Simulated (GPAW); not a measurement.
# CaS (Oldhamite): optical spectrum from first principles

Aim: the dielectric function of CaS (Oldhamite), and the optical constants that follow from it. The cell comes from an older database entry, whose edges can differ from later determinations, mostly by under a per cent.

Main program and level: GPAW 26.7.0; DFT, PBE, plane-wave PAW (GPAW data sets), scalar-relativistic, RPA, optical limit.

The database entry behind the starting cell differs from later determinations by our own check (0.1 to 0.3 % short, probably kX units), so it need not match the best structure at ambient conditions.

### Step 1. Set-up

The structure is cubic, space group Fm-3m (No. 225). Conventional cell: a = 5.686 Å, b = 5.686 Å, c = 5.686 Å, α = 90.00°, β = 90.00°, γ = 90.00°. Ca has 6 S at 2.84 Å nearest. Nearest to S lie 6 Ca at 2.84 Å. Farther neighbours and most contacts between anions are not listed.

Coordinates:

```xyz
2
Lattice="0.0000 2.8430 2.8430 2.8430 0.0000 2.8430 2.8430 2.8430 0.0000" Properties=species:S:1:pos:R:3 pbc="T T T"
Ca    0.0000    0.0000    0.0000
S     2.8430    2.8430    2.8430
```

### Step 2. Dielectric function, RPA

Local fields let the induced charge screen the field inside the cell, which as a rule lowers ε, most along directions where the density is uneven.

Input file df.py:

```python
from gpaw.response.df import DielectricFunction

df = DielectricFunction('full.gpw', frequencies={'type': 'nonlinear', 'domega0': 0.03, 'omega2': 8},
                        ecut=50,
                        eta=0.15,
                        nbands=31,
                        txt='df.txt')
for direction in ['x', 'z']:
    df.get_dielectric_function(xc='RPA', direction=direction, filename=f'df_{direction}.csv')
```

Command:

```bash
OMP_NUM_THREADS=1 python df.py
```

Numbers of over 12 decimals in the logs are rounded to 6 here.

The log of the run:

```text
Using integrator: PointIntegrator
NonLinearFrequencyDescriptor(from 0.000 to 69.002 eV, 504 points)
Nonperiodic BCs:  [False False False]
Using integrator: PointIntegrator
NonLinearFrequencyDescriptor(from 0.000 to 69.002 eV, 504 points)
Nonperiodic BCs:  [False False False]

Calculating chi0 body with:
    Ground state adapter containing:
    Number of spins: 1
    Number of kpoints: 1331
    Number of irreducible kpoints: 56
    Number of completely occupied states: 8
    Number of partially occupied states: 8

    Linear response parametrization:
    q_c: [0.0, 0.0, 0.0]
    Number of frequency points: 504
    Planewave cutoff: 50.0
    Number of bands: 31
    Number of planewaves: 27
    Broadening (eta): 0.15

Integrating chi0 body.

Symmetries of q_c:
    Direct symmetries (Uq -> q): 48
    Indirect symmetries (TUq -> q): 0
In total 48 allowed symmetries.

56 groups of equivalent kpoints. 95.792637% reduction.

Integral kind: spectral function

Calculating chi0 optical extensions with:
    Ground state adapter containing:
    Number of spins: 1
    Number of kpoints: 1331
    Number of irreducible kpoints: 56
    Number of completely occupied states: 8
    Number of partially occupied states: 8

    Linear response parametrization:
    Number of frequency points: 504
    Planewave cutoff: 50.0
    Number of bands: 31
    Number of planewaves: 27
    Broadening (eta): 0.15
Integrating chi0 head and wings.

Symmetries of q_c:
    Direct symmetries (Uq -> q): 48
    Indirect symmetries (TUq -> q): 0
In total 48 allowed symmetries.

56 groups of equivalent kpoints. 95.792637% reduction.

Integral kind: spectral function wings
```

Run time: 8.7 s. Hardware: 1 thread of Arm Neoverse V1, shared host; peak memory 0.22 GiB.

This step gave:

```
electronic dielectric constant ε∞, mean over x, y and z (by symmetry where fewer were run) : 4.683
main peak of Im epsilon, first axis                                                        : 5.929 eV
```

Values under the direct gap are tails of Lorentzian lines. Table of Im ε, E ∥ x or z by photon energy; read off at these points:

| photon energy (eV) | Im ε, E ∥ x or z |
| --- | --- |
| 0.000 | 0 |
| 0.250 | 0.00797 |
| 0.500 | 0.0162 |
| 0.750 | 0.0250 |
| 1.000 | 0.0347 |
| 1.250 | 0.0457 |
| 1.500 | 0.0588 |
| 1.750 | 0.0750 |
| 2.000 | 0.0959 |
| 2.250 | 0.125 |
| 2.500 | 0.169 |
| 2.750 | 0.249 |
| 3.000 | 0.455 |
| 3.250 | 1.04 |
| 3.500 | 1.82 |
| 3.750 | 2.35 |
| 4.000 | 3.09 |
| 4.250 | 3.53 |
| 4.500 | 4.07 |
| 4.750 | 4.36 |
| 5.000 | 5.12 |
| 5.250 | 5.41 |
| 5.318 | 5.50 |
| 5.500 | 4.92 |
| 5.750 | 5.72 |
| 5.918 | 6.58 |
| 6.000 | 6.48 |
| 6.250 | 5.48 |
| 6.500 | 6.15 |
| 6.602 | 6.34 |
| 6.750 | 5.99 |
| 7.000 | 5.41 |
| 7.250 | 5.69 |
| 7.438 | 6.11 |
| 7.500 | 6.00 |
| 7.750 | 6.01 |
| 8.000 | 4.65 |
| 8.250 | 3.99 |
| 8.500 | 3.73 |
| 8.750 | 3.38 |
| 9.000 | 2.80 |
| 9.250 | 2.45 |
| 9.500 | 1.87 |
| 9.750 | 1.37 |
| 10.000 | 1.36 |
| 10.250 | 1.27 |
| 10.500 | 1.32 |
| 10.750 | 1.35 |
| 11.000 | 1.28 |
| 11.250 | 1.34 |
| 11.500 | 1.56 |
| 11.750 | 1.57 |
| 12.000 | 1.84 |
| 12.181 | 1.88 |
| 12.250 | 1.86 |
| 12.500 | 1.67 |
| 12.750 | 1.37 |
| 13.000 | 1.19 |
| 13.250 | 1.06 |
| 13.500 | 0.985 |
| 13.750 | 0.875 |

The Re ε, E ∥ x or z by photon energy:

photon energy (eV), Re ε, E ∥ x or z and a bar from the least value:
```
      0.0       4.68 ######################
      0.5       4.71 ######################
      1.0       4.79 ######################
      1.5       4.95 #######################
      2.0       5.20 #######################
      2.5       5.62 #########################
      3.0       6.43 ############################
      3.5       7.04 ##############################
      4.0       6.81 #############################
      4.5       6.40 ############################
      5.0       5.55 #########################
      5.5       4.07 ###################
      6.0       3.23 ################
      6.5       2.93 ###############
      7.0       1.34 ##########
      7.5       0.58 #######
      8.0      -1.42 
      8.5      -1.05 #
      9.0      -1.24 #
      9.5      -1.21 #
     10.0      -0.40 ####
     10.5       0.01 #####
     11.0       0.19 ######
     11.5       0.39 ######
     12.0       0.35 ######
     12.5      -0.16 ####
     13.0      -0.14 #####
     13.5      -0.06 #####
```

Values under the direct gap are tails of Lorentzian lines. The Im ε, E ∥ x or z by photon energy; read off at these points:

| photon energy (eV) | without local fields | with local fields |
| --- | --- | --- |
| 0.00 | 0 | 0 |
| 0.50 | 0.0207 | 0.0162 |
| 1.00 | 0.0444 | 0.0347 |
| 1.50 | 0.0757 | 0.0588 |
| 2.00 | 0.125 | 0.0959 |
| 2.50 | 0.224 | 0.169 |
| 3.00 | 0.619 | 0.455 |
| 3.50 | 2.58 | 1.82 |
| 4.00 | 4.33 | 3.09 |
| 4.50 | 5.34 | 4.07 |
| 5.00 | 6.37 | 5.12 |
| 5.27 | 6.70 | 5.45 |
| 5.50 | 5.88 | 4.92 |
| 5.87 | 7.98 | 6.51 |
| 5.92 | 7.92 | 6.58 |
| 6.00 | 7.63 | 6.48 |
| 6.50 | 7.41 | 6.15 |
| 7.00 | 6.16 | 5.41 |
| 7.38 | 6.94 | 6.10 |
| 7.50 | 6.69 | 6.00 |
| 8.00 | 4.92 | 4.65 |
| 8.50 | 4.04 | 3.73 |
| 9.00 | 2.93 | 2.80 |
| 9.50 | 1.95 | 1.87 |
| 10.00 | 1.69 | 1.36 |
| 10.50 | 1.77 | 1.32 |
| 11.00 | 1.80 | 1.28 |
| 11.50 | 2.26 | 1.56 |
| 11.87 | 2.42 | 1.74 |
| 12.00 | 2.28 | 1.84 |
| 12.50 | 1.57 | 1.67 |
| 13.00 | 1.14 | 1.19 |
| 13.50 | 0.983 | 0.985 |

Table of refractive index n and extinction k by photon energy:

```csv
photon energy (eV),n,k
0.0,2.16,0
0.5,2.17,0.00373
1.0,2.19,0.00792
1.5,2.22,0.0132
2.0,2.28,0.0210
2.5,2.37,0.0357
3.0,2.54,0.0896
3.5,2.68,0.341
4.0,2.67,0.577
4.5,2.64,0.770
5.0,2.56,1.000
5.5,2.29,1.08
6.0,2.29,1.42
6.5,2.21,1.39
7.0,1.86,1.45
7.5,1.82,1.65
8.0,1.31,1.77
8.5,1.19,1.57
9.0,0.953,1.47
9.5,0.714,1.31
10.0,0.714,0.954
10.5,0.815,0.811
11.0,0.863,0.744
11.5,1.00,0.782
12.0,1.05,0.871
12.5,0.871,0.959
13.0,0.727,0.819
13.5,0.681,0.723
```

Values under the direct gap are tails of Lorentzian lines. Table of loss function −Im 1/ε at q → 0, E ∥ x or z by energy loss; read off at these points:

energy loss (eV), loss function −Im 1/ε at q → 0, E ∥ x or z and a bar:
```
     0.00       0.00 
     0.50       0.00 
     1.00       0.00 
     1.50       0.00 
     2.00       0.00 
     2.50       0.01 
     3.00       0.01 
     3.50       0.03 #
     4.00       0.06 #
     4.50       0.07 ##
     5.00       0.09 ##
     5.50       0.12 ###
     6.00       0.12 ###
     6.50       0.13 ###
     7.00       0.17 ####
     7.50       0.17 ####
     8.00       0.20 #####
     8.50       0.25 ######
     9.00       0.30 ########
     9.50       0.38 ##########
    10.00       0.68 #################
    10.31       0.77 ####################
    10.50       0.76 ###################
    11.00       0.76 ###################
    11.50       0.60 ###############
    12.00       0.53 #############
    12.50       0.59 ###############
    13.00       0.83 #####################
    13.50       1.01 ##########################
    13.86       1.18 ##############################
```

Optical constants at common wavelengths, from n + ik = √ε:

```csv
wavelength (nm),n,k,R (%),1/α
1550,2.18,0.006,13.8,20 µm
1064,2.20,0.010,14.0,8.9 µm
633,2.27,0.020,15.1,2.5 µm
405,2.57,0.109,19.4,295 nm
365,2.67,0.275,21.1,106 nm
248,2.56,1.000,25.1,20 nm
193,2.19,1.309,26.3,12 nm
```

Below the direct gap, k and the depth come from the tails of the Lorentzian lines, not from transitions.

Rows near the edge hang on the gap, which this functional as a rule makes too small, and phonon-assisted absorption is left out.

### Step 3. What came out

- electronic dielectric constant ε∞, mean over x, y and z (by symmetry where fewer were run) (RPA): 4.68
- main peak of Im epsilon, first axis: 5.93 eV

**Reading.** At this level (PBE, RPA) CaS has ε∞ = 4.68 and n = 2.18 at 1550 nm, and Im ε peaks at 5.9 eV. Local fields change the static value along x from 5.40 to 4.68 (-13 %). Distinct maxima of Im ε, read by a parabola through the highest points, lie at 5.33 eV (5.5), 5.93 eV (6.6), 6.58 eV (6.4) and 7.41 eV (6.1). Excitons and phonon-assisted transitions are missing; PBE gaps are as a rule too small, which pulls the onset down and ε∞ up. The sum runs over mesh points, so small or evenly spaced maxima can still be ripples of the mesh.

[Machine, clock and banner lines and Python warnings are left out of the logs.]

[Logs are printed without paths, hosts, clocks, repeated set-up lines and the standing remarks that a program may print on its own settings, such as how far it seeks lower states.]

[Hosts, paths, dates, database ids (printed as entryN), source tags and the programs' standing remarks are cut or masked in the printed files.]
